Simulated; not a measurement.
# SiO2 (P3_121): C_O, q = +1

Aim: the structure, spin and electronic states of C_O in SiO2 (P3_121) with charge +1. The model is a cell of 72 host atoms with 1 O taken out and 1 C put in.

Method: plane-wave PAW DFT, r2SCAN; relaxation and single points of a defect supercell at fixed charge in a uniform background.

## Step 1: Starting point

The cell holds 72 atoms: 24 Si, 47 O and 1 C. Its edges and angles: a = 9.842 Å, b = 9.842 Å, c = 10.833 Å, α = 90.0°, β = 90.0°, γ = 120.0°. It derives from SiO2 (space group P3_121). Nearest the centre at fractional (0.293, 0.428, 0.559): C14 at 0.00 Å, Si10 at 1.61 Å, Si30 at 1.62 Å, O16 at 2.62 Å, O34 at 2.62 Å, O9 at 2.62 Å, O35 at 2.64 Å, O4 at 2.65 Å. The cell carries charge +1.

Structure file:

```xyz
72
Lattice="9.8422 0.0000 0.0000 -4.9211 8.5236 0.0000 0.0000 0.0000 10.8331" Properties=species:S:1:pos:R:3 pbc="T T T"
Si    1.3066    2.2631    0.0000
Si   -1.1539    1.9987    3.6110
Si    2.3079    0.0000    1.8055
O     0.3072    1.7610    4.2497
O     0.7818    3.6474    0.6387
O    -1.0891    3.1152    2.4442
O     1.3715    1.1466    1.1668
O     3.2424    0.6144    2.9723
O     2.7678    2.5008    4.7778
Si    1.3066    2.2631    5.4165
Si   -1.1539    1.9987    9.0276
Si    2.3079    0.0000    7.2220
O     0.3072    1.7610    9.6663
C     0.7818    3.6474    6.0552
O    -1.0891    3.1152    7.8608
O     1.3715    1.1466    6.5833
O     3.2424    0.6144    8.3889
O     2.7678    2.5008   10.1944
Si   -1.1539    6.5249    0.0000
Si   -3.6145    6.2605    3.6110
Si   -0.1527    4.2618    1.8055
O    -2.1533    6.0228    4.2497
O    -1.6787    7.9092    0.6387
O    -3.5496    7.3770    2.4442
O    -1.0891    5.4084    1.1668
O     0.7818    4.8762    2.9723
O     0.3072    6.7626    4.7778
Si   -1.1539    6.5249    5.4165
Si   -3.6145    6.2605    9.0276
Si   -0.1527    4.2618    7.2220
O    -2.1533    6.0228    9.6663
O    -1.6787    7.9092    6.0552
O    -3.5496    7.3770    7.8608
O    -1.0891    5.4084    6.5833
O     0.7818    4.8762    8.3889
O     0.3072    6.7626   10.1944
Si    6.2277    2.2631    0.0000
Si    3.7672    1.9987    3.6110
Si    7.2290    0.0000    1.8055
O     5.2283    1.7610    4.2497
O     5.7029    3.6474    0.6387
O     3.8320    3.1152    2.4442
O     6.2926    1.1466    1.1668
O     8.1635    0.6144    2.9723
O     7.6889    2.5008    4.7778
Si    6.2277    2.2631    5.4165
Si    3.7672    1.9987    9.0276
Si    7.2290    0.0000    7.2220
O     5.2283    1.7610    9.6663
O     5.7029    3.6474    6.0552
O     3.8320    3.1152    7.8608
O     6.2926    1.1466    6.5833
O     8.1635    0.6144    8.3889
O     7.6889    2.5008   10.1944
Si    3.7672    6.5249    0.0000
Si    1.3066    6.2605    3.6110
Si    4.7684    4.2618    1.8055
O     2.7678    6.0228    4.2497
O     3.2424    7.9092    0.6387
O     1.3715    7.3770    2.4442
O     3.8320    5.4084    1.1668
O     5.7029    4.8762    2.9723
O     5.2283    6.7626    4.7778
Si    3.7672    6.5249    5.4165
Si    1.3066    6.2605    9.0276
Si    4.7684    4.2618    7.2220
O     2.7678    6.0228    9.6663
O     3.2424    7.9092    6.0552
O     1.3715    7.3770    7.8608
O     3.8320    5.4084    6.5833
O     5.7029    4.8762    8.3889
O     5.2283    6.7626   10.1944
```

Known beforehand: the electronic dielectric constant, (2.49, 2.49, 2.52), and the static one, (4.64, 4.64, 4.86), computed on the host (DFPT, PBEsol, on the r2SCAN cell), and a cell off the functional's own equilibrium shifts the ionic part.

The cell's shortest repeat is 9.8 Å.

The run is spin-polarised, with the moment locked to 3 μB.

## Step 2: Relaxing the atoms, r2SCAN

Each atom starts 0.05 Å or so off its site in a random direction. Forces are taken at one point at (¼, ¼, ¼). The cell holds 1 electron fewer than the neutral one, with a uniform background that keeps it neutral on the whole. The moment is locked at 3 μB to get this spin state; other moments, where tried, are runs of their own.

File qp1_M3.relax/input.yaml:

```yaml
crystal:
  lattice:
    - [4.92110207, 0.0, 0.0]
    - [-2.46055103, 4.2617994, 0.0]
    - [0.0, 0.0, 5.41653476]
  atoms:
    - { symbol: Si, position: [0.53102872, 0.53102872, 0.0] }
    - { symbol: Si, position: [0.0, 0.46897128, 0.66666667] }
    - { symbol: Si, position: [0.46897128, 0.0, 0.33333333] }
    - { symbol: O, position: [0.26903805, 0.413213, 0.78458424] }
    - { symbol: O, position: [0.586787, 0.85582505, 0.11791757] }
    - { symbol: O, position: [0.14417495, 0.73096195, 0.4512509] }
    - { symbol: O, position: [0.413213, 0.26903805, 0.21541576] }
    - { symbol: O, position: [0.73096195, 0.14417495, 0.5487491] }
    - { symbol: O, position: [0.85582505, 0.586787, 0.88208243] }
  supercell: [2, 2, 2]
  defects: [{ substitution: { at: 13, symbol: C } }]
total_charge: 1
basis:
  ecutwfc: 500
  xc_grid: 2
hamiltonian:
  xc: r2scan
  pseudopotentials: { kind: paw, paw: { folder: soft_1 } }
kpoints:
  mp_grid: { grid: [1, 1, 1], shift: [0.25, 0.25, 0.25] }
magnetization:
  spin_polarized: true
  initial_magnetization: 3
  spin_locking: { lock_magnetization: hard }
scf:
  occupations: { method: fixed }
  max_iter: 100
output:
  forces: true
  charged_corrections: { epsilon: [2.49, 2.49, 2.52], static_epsilon: [4.64, 4.64, 4.86] }
relax:
  f_tol: 0.02
  max_steps: 80
  random_displacement: { amplitude: 0.05, seed: 3751 }
checkpoint:
  write: "../qp1_M3.relax.run"
  compress: false
  write_wavefunctions: true
  write_every: 100000
```

Run with:

```bash
$ dft run input.yaml --threads 4 --pin off --max-ram 15073MiB --backend cpu --events-out ev --progress --plain --runs-dir out
```

Numbers of over 12 decimals in the logs are rounded to 6 here.

Output:

```text
[... repeated set-up lines and file paths are left out, and long positions are rounded to six places ...]
Warning: This run holds its total moment fixed (magnetization.spin_locking.lock_magnetization: hard) and mixes its density by anderson or broyden (scf.mixing.algorithm, typed or taken by auto). [...]
Engine: dft, aarch64-unknown-linux-gnu
Pseudopotentials: kind: paw
Pseudopotential: Si, paw, valence charge 4, recommended cutoff 500 eV (meta_gga), soft_1/Si.paw
Pseudopotential: O, paw, valence charge 6, recommended cutoff 500 eV (meta_gga), soft_1/O.paw
Pseudopotential: C, paw, valence charge 4, recommended cutoff 500 eV (meta_gga), soft_1/C.paw
Functional definition: r2SCAN
  parameter k0 = 0.174
  parameter k1 = 0.065
  parameter a1 = 4.9479
  exchange = r2scan_x(k0 = k0, k1 = k1, a1 = a1)
  correlation = r2scan_c
Crystal: 72 atoms, lattice volume = 908.797 Å³
Basis set: ecut = 500 eV, 23025 PW (Γ), exchange–correlation on 144×144×160 points (8 copies of the dense FFT grid, shifted against one another)
Bands: 264, of which v1, the nominal top of the filled ones, is band 191 counted from 1 (190 counted from 0)
Symmetry: 1 space group operations
k-points: 1
Non-local potential: Si, projectors of the file, l = 0: 2, l = 1: 2, l = 2: 1
Non-local potential: O, projectors of the file, l = 0: 2, l = 1: 2, l = 2: 1
Non-local potential: C, projectors of the file, l = 0: 2, l = 1: 2, l = 2: 1
PAW form: soft (Blöchl's): semilocal exchange-correlation on the pseudo side does not see the compensation charge
PAW frozen core: Si, regenerated for the run's functional (the file was generated under x = pbe(κ = 0.804, μ = 0.219515), c = pbe(β = 0.066725))
PAW frozen core: O, regenerated for the run's functional (the file was generated under x = pbe(κ = 0.804, μ = 0.219515), c = pbe(β = 0.066725))
PAW frozen core: C, regenerated for the run's functional (the file was generated under x = pbe(κ = 0.804, μ = 0.219515), c = pbe(β = 0.066725))
PAW one-centre angular grid: Si, 302 points (default); XC on 160 Gauss nodes
PAW one-centre angular grid: O, 302 points (default); XC on 160 Gauss nodes
PAW one-centre angular grid: C, 302 points (default); XC on 219 of its mesh's 2255 points in the sphere
Initial density: superposition of atomic densities (chi_scale 0.1, normalization cell, long waves kept (reshape's long-wave potential 0.22 eV rms))
Starting moments: Σ|m| = 3 μB on 72 of 72 sites
Initial wavefunctions: pseudopotential atomic-orbital guess
Functional: x = r2scan, c = r2scan; τ floored in thin density (d = 2e-4 eV/Å³)
SCF iter   1: F=—  HF=-42429.102281 eV  |F-HF|=—  |Δ(HF+E_count)|=         —  Δρ=6.80e-2 (↑6.80e-2 ↓6.63e-2)  dr2=1.49e2  dr2_τ=4.20e0  dr2_m=8.68e-1  M=3.000 μB ∫|m|=3.064 μB  β_m=1.20  ethr=3.10e-3  ⟨swp⟩=6.0  Hψ=1722  notcnv=0  defer=138
preconditioner: auto → Resta (q_TF=auto, 2.360 Å⁻¹)  ε∞=2.6  [insulator: Δε(μ)=0.087 eV  Ē_g=18.926 eV  n_scr=212 (ndim 8)  ℏωp=24.0 eV  f_vac=0.002  ε∞_Penn≈2.6]
spin=Collinear: Resta preconditioning applied to the charge; magnetization (m = ρ↑ − ρ↓) channel mixes plain (no charge-response kernel on spin).
SCF iter   2: F=—  HF=-42400.194837 eV  |F-HF|=—  |Δ(HF+E_count)|=    2.89e1  Δρ=3.50e-2 (↑3.31e-2 ↓3.50e-2)  dr2=3.91e1  dr2_τ=4.54e-1  dr2_m=3.09e-1  M=3.000 μB ∫|m|=3.374 μB  β_m=1.20  ethr=3.10e-3  ⟨swp⟩=3.5  Hψ=1083  notcnv=0  defer=140  κ⁻¹=1.0e0(r=1)
SCF iter   3: F=—  HF=-42396.709900 eV  |F-HF|=—  |Δ(HF+E_count)|=    3.48e0  Δρ=2.05e-2 (↑1.74e-2 ↓2.05e-2)  dr2=6.55e0  dr2_τ=1.77e-1  dr2_m=5.29e-1  M=3.000 μB ∫|m|=3.443 μB  β_m=1.20  ethr=3.10e-3  ⟨swp⟩=3.5  Hψ=784  notcnv=0  defer=140  κ⁻¹=1.6e-1(r=2)
SCF iter   4: F=—  HF=-42397.499550 eV  |F-HF|=—  |Δ(HF+E_count)|=   7.90e-1  Δρ=1.45e-2 (↑1.27e-2 ↓1.45e-2)  dr2=3.47e0  dr2_τ=7.36e-2  dr2_m=1.31e-1  M=3.000 μB ∫|m|=3.368 μB  β_m=1.20  ethr=1.72e-3  ⟨swp⟩=2.0  Hψ=703  notcnv=0  defer=140  κ⁻¹=3.8e-2(r=3)
SCF iter   5: F=—  HF=-42397.675194 eV  |F-HF|=—  |Δ(HF+E_count)|=   1.76e-1  Δρ=1.17e-2 (↑9.11e-3 ↓1.17e-2)  dr2=1.88e0  dr2_τ=4.76e-2  dr2_m=1.58e-1  M=3.000 μB ∫|m|=3.273 μB  β_m=1.20  ethr=9.11e-4  ⟨swp⟩=2.5  Hψ=396  notcnv=0  defer=142  κ⁻¹=2.5e-2(r=4)
SCF iter   6: F=—  HF=-42397.828523 eV  |F-HF|=—  |Δ(HF+E_count)|=   1.53e-1  Δρ=6.51e-3 (↑5.18e-3 ↓6.51e-3)  dr2=7.26e-1  dr2_τ=1.55e-2  dr2_m=3.89e-2  M=3.000 μB ∫|m|=3.256 μB  β_m=1.20  ethr=4.93e-4  ⟨swp⟩=2.0  Hψ=549  notcnv=0  defer=142  κ⁻¹=7.4e-3(r=5)
SCF iter   7: F=—  HF=-42397.916003 eV  |F-HF|=—  |Δ(HF+E_count)|=   8.75e-2  Δρ=5.16e-3 (↑1.97e-3 ↓5.16e-3)  dr2=3.83e-1  dr2_τ=8.11e-3  dr2_m=5.40e-2  M=3.000 μB ∫|m|=3.259 μB  β_m=1.20  ethr=1.90e-4  ⟨swp⟩=3.0  Hψ=578  notcnv=0  defer=143  κ⁻¹=3.2e-3(r=6)
SCF iter   8: F=—  HF=-42397.934526 eV  |F-HF|=—  |Δ(HF+E_count)|=   1.85e-2  Δρ=3.52e-3 (↑1.01e-3 ↓3.52e-3)  dr2=1.87e-1  dr2_τ=3.21e-3  dr2_m=2.36e-2  M=3.000 μB ∫|m|=3.234 μB  β_m=1.20  ethr=1.01e-4  ⟨swp⟩=2.5  Hψ=543  notcnv=0  defer=143  κ⁻¹=6.8e-4(r=7)
SCF iter   9: F=—  HF=-42397.935336 eV  |F-HF|=—  |Δ(HF+E_count)|=   8.09e-4  Δρ=1.34e-3 (↑6.60e-4 ↓1.34e-3)  dr2=3.14e-2  dr2_τ=6.97e-4  dr2_m=3.31e-3  M=3.000 μB ∫|m|=3.222 μB  β_m=1.20  ethr=4.91e-5  ⟨swp⟩=2.5  Hψ=396  notcnv=0  defer=143  κ⁻¹=4.6e-4(r=8)
SCF iter  10: F=—  HF=-42397.939110 eV  |F-HF|=—  |Δ(HF+E_count)|=   3.77e-3  Δρ=9.73e-4 (↑4.82e-4 ↓9.73e-4)  dr2=1.61e-2  dr2_τ=2.74e-4  dr2_m=1.38e-3  M=3.000 μB ∫|m|=3.221 μB  β_m=1.20  ethr=8.24e-6  ⟨swp⟩=3.0  Hψ=680  notcnv=0  defer=143  κ⁻¹=1.1e-4(r=8)
SCF iter  11: F=—  HF=-42397.941207 eV  |F-HF|=—  |Δ(HF+E_count)|=   2.10e-3  Δρ=4.54e-4 (↑2.97e-4 ↓4.54e-4)  dr2=3.49e-3  dr2_τ=7.23e-5  dr2_m=2.96e-4  M=3.000 μB ∫|m|=3.220 μB  β_m=1.20  ethr=4.23e-6  ⟨swp⟩=2.5  Hψ=539  notcnv=0  defer=143  κ⁻¹=3.7e-4(r=8)
SCF iter  12: F=—  HF=-42397.943022 eV  |F-HF|=—  |Δ(HF+E_count)|=   1.82e-3  Δρ=2.00e-4 (↑1.65e-4 ↓2.00e-4)  dr2=7.54e-4  dr2_τ=1.76e-5  dr2_m=3.59e-5  M=3.000 μB ∫|m|=3.219 μB  β_m=1.20  ethr=9.16e-7  ⟨swp⟩=2.0  Hψ=676  notcnv=0  defer=143  κ⁻¹=1.3e-4(r=8)
SCF iter  13: F=—  HF=-42397.943437 eV  |F-HF|=—  |Δ(HF+E_count)|=   4.14e-4  Δρ=1.50e-4 (↑9.13e-5 ↓1.50e-4)  dr2=4.53e-4  dr2_τ=7.23e-6  dr2_m=2.68e-5  M=3.000 μB ∫|m|=3.219 μB  β_m=1.20  ethr=1.98e-7  ⟨swp⟩=2.0  Hψ=684  notcnv=0  defer=143  κ⁻¹=5.5e-5(r=8)
SCF iter  14: F=—  HF=-42397.943579 eV  |F-HF|=—  |Δ(HF+E_count)|=   1.43e-4  Δρ=1.14e-4 (↑4.72e-5 ↓1.14e-4)  dr2=1.78e-4  dr2_τ=4.14e-6  dr2_m=2.70e-5  M=3.000 μB ∫|m|=3.218 μB  β_m=1.20  ethr=1.19e-7  ⟨swp⟩=1.5  Hψ=535  notcnv=0  defer=143  κ⁻¹=4.1e-5(r=8)
[...]
SCF iter   2: F=—  HF=-42402.110634 eV  |F-HF|=—  |Δ(HF+E_count)|=   2.17e-4  Δρ=8.80e-5 (↑8.80e-5 ↓8.34e-5)  dr2=2.17e-4  dr2_τ=1.70e-6  dr2_m=1.49e-6  M=3.000 μB ∫|m|=3.122 μB  β_m=1.20  ethr=1.21e-7  ⟨swp⟩=2.5  Hψ=836  notcnv=0  defer=143  κ⁻¹=1.0e0(r=1)
SCF iter   3: F=—  HF=-42402.110608 eV  |F-HF|=—  |Δ(HF+E_count)|=   2.62e-5  Δρ=4.88e-5 (↑4.77e-5 ↓4.88e-5)  dr2=5.95e-5  dr2_τ=8.10e-7  dr2_m=2.44e-7  M=3.000 μB ∫|m|=3.122 μB  β_m=1.20  ethr=5.69e-8  ⟨swp⟩=2.5  Hψ=583  notcnv=0  defer=140  κ⁻¹=8.5e-2(r=2)
SCF iter   4: F=—  HF=-42402.111334 eV  |F-HF|=—  |Δ(HF+E_count)|=   7.25e-4  Δρ=2.21e-5 (↑2.21e-5 ↓2.19e-5)  dr2=1.25e-5  dr2_τ=1.87e-7  dr2_m=6.90e-8  M=3.000 μB ∫|m|=3.122 μB  β_m=1.20  ethr=1.56e-8  ⟨swp⟩=2.5  Hψ=662  notcnv=0  defer=139  κ⁻¹=6.5e-3(r=3)
SCF iter   5: F=—  HF=-42402.111335 eV  |F-HF|=—  |Δ(HF+E_count)|=   9.42e-7  Δρ=9.64e-6 (↑9.44e-6 ↓9.64e-6)  dr2=1.62e-6  dr2_τ=3.45e-8  dr2_m=9.35e-8  M=3.000 μB ∫|m|=3.122 μB  β_m=1.20  ethr=3.28e-9  ⟨swp⟩=2.0  Hψ=671  notcnv=0  defer=139  κ⁻¹=1.2e-3(r=4)
SCF iter   6: F=—  HF=-42402.111335 eV  |F-HF|=—  |Δ(HF+E_count)|=   4.97e-7  Δρ=5.78e-6 (↑5.22e-6 ↓5.78e-6)  dr2=5.98e-7  dr2_τ=1.03e-8  dr2_m=5.67e-9  M=3.000 μB ∫|m|=3.122 μB  β_m=1.20  ethr=4.26e-10  ⟨swp⟩=2.0  Hψ=629  notcnv=0  defer=139  κ⁻¹=3.8e-4(r=5)
SCF iter   7: F=—  HF=-42402.111335 eV  |F-HF|=—  |Δ(HF+E_count)|=   1.34e-7  Δρ=3.01e-6 (↑2.58e-6 ↓3.01e-6)  dr2=1.65e-7  dr2_τ=3.20e-9  dr2_m=6.24e-9  M=3.000 μB ∫|m|=3.122 μB  β_m=1.20  ethr=1.57e-10  ⟨swp⟩=2.5  Hψ=774  notcnv=0  defer=139  κ⁻¹=9.7e-5(r=6)
SCF iter   8: F=-42402.111335 eV  HF=-42402.111335 eV  |F-HF|=9.45e-9  |Δ(HF+E_count)|=   5.77e-8  Δρ=8.50e-7 (↑8.50e-7 ↓8.48e-7)  dr2=1.89e-8  dr2_τ=3.49e-10  dr2_m=7.67e-10  M=3.000 μB ∫|m|=3.122 μB  ethr=2.62e-11  ⟨swp⟩=4.0  Hψ=1558  notcnv=0
SCF 10 converged in 8 iterations: F = -42402.111335 eV  dr2 = 1.89e-8
relax step  10: F+E_penalty+E_count = -42402.11133526 eV  Δ(F+E_penalty+E_count) = -1.994e-4 eV  max|allowed force component| = 1.680e-2 eV/Å  Δτ_max = 0.0030 Å  (8 SCF iters, accepted)
NSCF: frozen V_eff on 1 k-points
the band table was solved once a step of the walk had ended and its energy, with any forces and stress, was formed, with the checks that follow a solve (2920 applications of the Hamiltonian). They found nothing against the state; [...]
iter 1 solved again at ethr=4.99e-12 eV; its pass at ethr=3.10e-3 eV (dr2=1.90e-8 eV) is discarded
SCF iter   1: F=—  HF=-42402.111335 eV  |F-HF|=—  |Δ(HF+E_count)|=         —  Δρ=8.51e-7 (↑8.51e-7 ↓8.48e-7)  dr2=1.89e-8  dr2_τ=3.49e-10  dr2_m=7.68e-10  M=3.000 μB ∫|m|=3.122 μB  β_m=1.20  ethr=4.99e-12  ⟨swp⟩=1.0  Hψ=1468  notcnv=0
SCF iter   2: F=-42402.111335 eV  HF=-42402.111335 eV  |F-HF|=6.48e-9  |Δ(HF+E_count)|=   6.47e-9  Δρ=5.79e-7 (↑5.52e-7 ↓5.79e-7)  dr2=9.74e-9  dr2_τ=1.45e-10  dr2_m=3.56e-11  M=3.000 μB ∫|m|=3.122 μB  ethr=4.96e-12  ⟨swp⟩=3.0  Hψ=1083  notcnv=0
SCF 11 converged in 2 iterations: F = -42402.111335 eV  dr2 = 9.74e-9
NSCF: frozen V_eff on 1 k-points
the band table was solved once a step of the walk had ended and its energy, with any forces and stress, was formed, with the checks that follow a solve (1856 applications of the Hamiltonian). They found nothing against the state; [...]
SCF converged after 2 iterations
Stability not checked: this state was not tested for a lower state beside it, because the mixer in use, unlike msr1, does not test its closes by its own steps (another_mixer; see scf.mixing.algorithm and scf.lower_state_search)
Magnetization: 3.0000 μB (192.0000 up, 189.0000 down)
Absolute magnetization: 3.1233 μB (∫|ρ↑−ρ↓|, with the PAW one-centre terms)
Spin contamination: 0.0113 ħ² per cell (⟨S²⟩ above its minimum at these occupations)
Per-site moments (μB) at R_I (Å): [(-1.9131219959854865e-5, 0.664926), (-0.000399041, 0.661873), (-4.356110786985437e-5, 0.664445), [... 69 left out ...]
Free energy (F): -42402.111335 eV
Harris-Foulkes:  -42402.111335 eV  (|F-HF|=6.48e-9)
Internal energy: -42402.111335 eV  (E = F + TS)
E sigma→0 (E₀):  -42402.111335 eV
Fermi energy:    2.485501 (↑ 2.501041, ↓ 2.039597) eV
--- Per-component energies (eV) ---
  E_band       = -1914.843251
  E_kinetic    = 9293.759124
  E_local      = -23123.183735  (includes V_loc(G=0)·N_el)
  E_nonlocal   = 2961.562689
  E_hartree    = 8482.177867
  E_xc         = -4684.786335
  E_vxc        = -6167.440960  (∫ρ·V_xc dr)
  E_paw        = -20338.050820  (= ΣΔE_a)
  E_vpaw       = -2229.234251  (= ΣTr[D̂ρ^β])
  E_aug_tail   = 0.013407  (compensation charges beyond the density's cutoff)
  E_vtau       = 385.323485  (kinetic-family band-sum trace: ∫τ·v_τ [+ j·A + Jᵃ·Aᵃ] dr)
  E_ewald      = -14990.243132
  E_core_change = -3.360401  (= ΣΔE_core)
  E_smearing   = -0.000000  (= −TS)
  E_closure    = 0.000000  (closes the sum)
  E_deformation_potential = 11.876437  (in the stress; not in F)
  Σ components = -42402.111335   (vs F -42402.111335, Δ=0.00e0)
--- Forces (eV/Å), atoms counted from 1 ---
  atom   1  Si     0.00043617     0.00420311     0.00080490
  atom   2  Si    -0.00128085     0.00390180     0.00191274
  [... 1 atom left out ...]
  atom   4  O      0.00222595    -0.00093834     0.00123819
  [... 4 atoms left out ...]
  atom   9  O     -0.01678379    -0.00275645     0.01077514
  atom  10  Si     0.01044989     0.00908475    -0.00430649
  [... 3 atoms left out ...]
  atom  14  C     -0.00571904    -0.00039491     0.00705896
  atom  15  O      0.00509432     0.00153605     0.00027743
  atom  16  O     -0.00143187    -0.00164853     0.00027007
  [... 9 atoms left out ...]
  atom  26  O      0.00267939     0.00059992    -0.00233948
  [... 3 atoms left out ...]
  atom  30  Si     0.00785122     0.00294737     0.00168592
  [... 3 atoms left out ...]
  atom  34  O      0.00377966    -0.00747465     0.00800964
  atom  35  O     -0.01110834    -0.01332809    -0.01600627
  [... 37 atoms left out ...]
  max |Σ_I F_I| component: 6.30e-3 eV/Å
--- Charged-cell corrections in eV (Makov–Payne, q = +1.000 e, ε = [4.640, 4.640, 4.860]) ---
  F (periodic)     = -42402.111335  (uncorrected; the corrections below are reported, never added to it)
  E_corr1          = +0.447975  (monopole, q²α_M/2ε̄L, of the cell on which ε is isotropic)
  F Makov-Payne    = -42401.663361  (F + E_corr1; no measured alignment; for a localised charge, not one spread in a band: unchecked)
  no potential alignment in this run, which stands beside a crystal: run the host's input off dft write-host-input, and read the two finished runs by dft place-levels (neither reads a slab, a wire or a sheet, whose cell leaves a vacuum)
--- Band table (eV) ---
  k-point 0 ↑: bands = ["-18.2956", "-18.1699", "-18.0245", "-17.9767", [... 256 left out ...] "14.8695", "14.9652", "15.0211", "15.0431"]
  k-point 0 ↓: bands = ["-18.2062", "-18.0751", "-17.9925", "-17.9455", [... 256 left out ...] "14.9190", "15.0579", "15.0713", "15.0916"]
--- Relaxed structure (10 steps of the walk, 9 accepted, 0 SCFs on fresh bases) ---
  F+E_penalty+E_count = -42402.11133526 eV   max|allowed force component| = 1.680e-2 eV/Å
  atoms:
    - { symbol: Si, position: [0.267562, 0.268963, 0.000505] }
    - { symbol: Si, position: [-0.002287, 0.235351, 0.330932] }
    [... 1 atom left out ...]
    - { symbol: O, position: [0.133224, 0.204343, 0.388316] }
    [... 4 atoms left out ...]
    - { symbol: O, position: [0.426309, 0.275728, 0.440561] }
    - { symbol: Si, position: [0.262750, 0.248007, 0.493148] }
    [... 3 atoms left out ...]
    - { symbol: C, position: [0.319182, 0.450955, 0.550994] }
    - { symbol: O, position: [0.068329, 0.363943, 0.725722] }
    - { symbol: O, position: [0.200075, 0.131482, 0.608798] }
    [... 9 atoms left out ...]
    - { symbol: O, position: [0.362747, 0.572179, 0.275841] }
    [... 3 atoms left out ...]
    - { symbol: Si, position: [0.226939, 0.511183, 0.679312] }
    [... 3 atoms left out ...]
    - { symbol: O, position: [0.202524, 0.639877, 0.608258] }
    - { symbol: O, position: [0.360768, 0.577118, 0.782924] }
    [... 37 atoms left out ...]
```

Wall time 7.6 min (4 threads of Arm Neoverse V1, shared host); peak memory 3.6 GiB.

The steps of the relaxation:

```csv
step,energy less that of the first step (eV),largest force component (eV/Å)
1,0.0000,8.4011
2,-2.3927,4.1073
3,-3.9107,0.7144
4,-4.0770,0.4197
5,-4.1320,0.2910
6,-4.1107,0.4867
7,-4.1602,0.1055
8,-4.1660,0.1093
9,-4.1675,0.0276
10,-4.1677,0.0168
```

Relaxation step 6 was tried and not accepted.

The atoms that moved most (Å, from the sites as typed, ahead of the random displacement, the mean shift of all atoms taken out):

```csv
atom,dx,dy,dz,length
C14,0.143,0.195,-0.082,0.255
Si30,-0.127,0.094,0.142,0.212
Si10,0.061,-0.151,-0.070,0.177
O9,0.073,-0.152,-0.001,0.169
O35,-0.069,0.042,0.097,0.126
Si38,0.084,-0.059,-0.057,0.117
O23,-0.073,0.000,-0.062,0.096
O8,0.056,-0.044,-0.054,0.090
```

The largest force component ends at 0.0168 eV/Å, within the tolerance of 0.02 eV/Å. The energy fell by 4.17 eV, counted from the randomly displaced start.

Neighbours of C14 at the end:

```csv
atom,distance (Å)
Si10,1.893
Si30,1.909
O34,2.701
O9,2.708
O35,2.741
O4,2.811
O16,2.823
O15,2.881
```

(Continued in part 2 of 2.)

[Logs are printed without paths, hosts, clocks, repeated set-up lines and the standing remarks that a program may print on its own settings, such as how far it seeks lower states.]

[Hosts, paths, dates, database ids (printed as entryN), source tags and the programs' standing remarks are cut or masked in the printed files.]

[A defect's name tells the site on which it was built; relaxed atoms can leave that site.]

[For some hosts the program warned that the k-mesh of the response run may be too coarse for force constants and the static dielectric constant; such warnings are not shown here.]
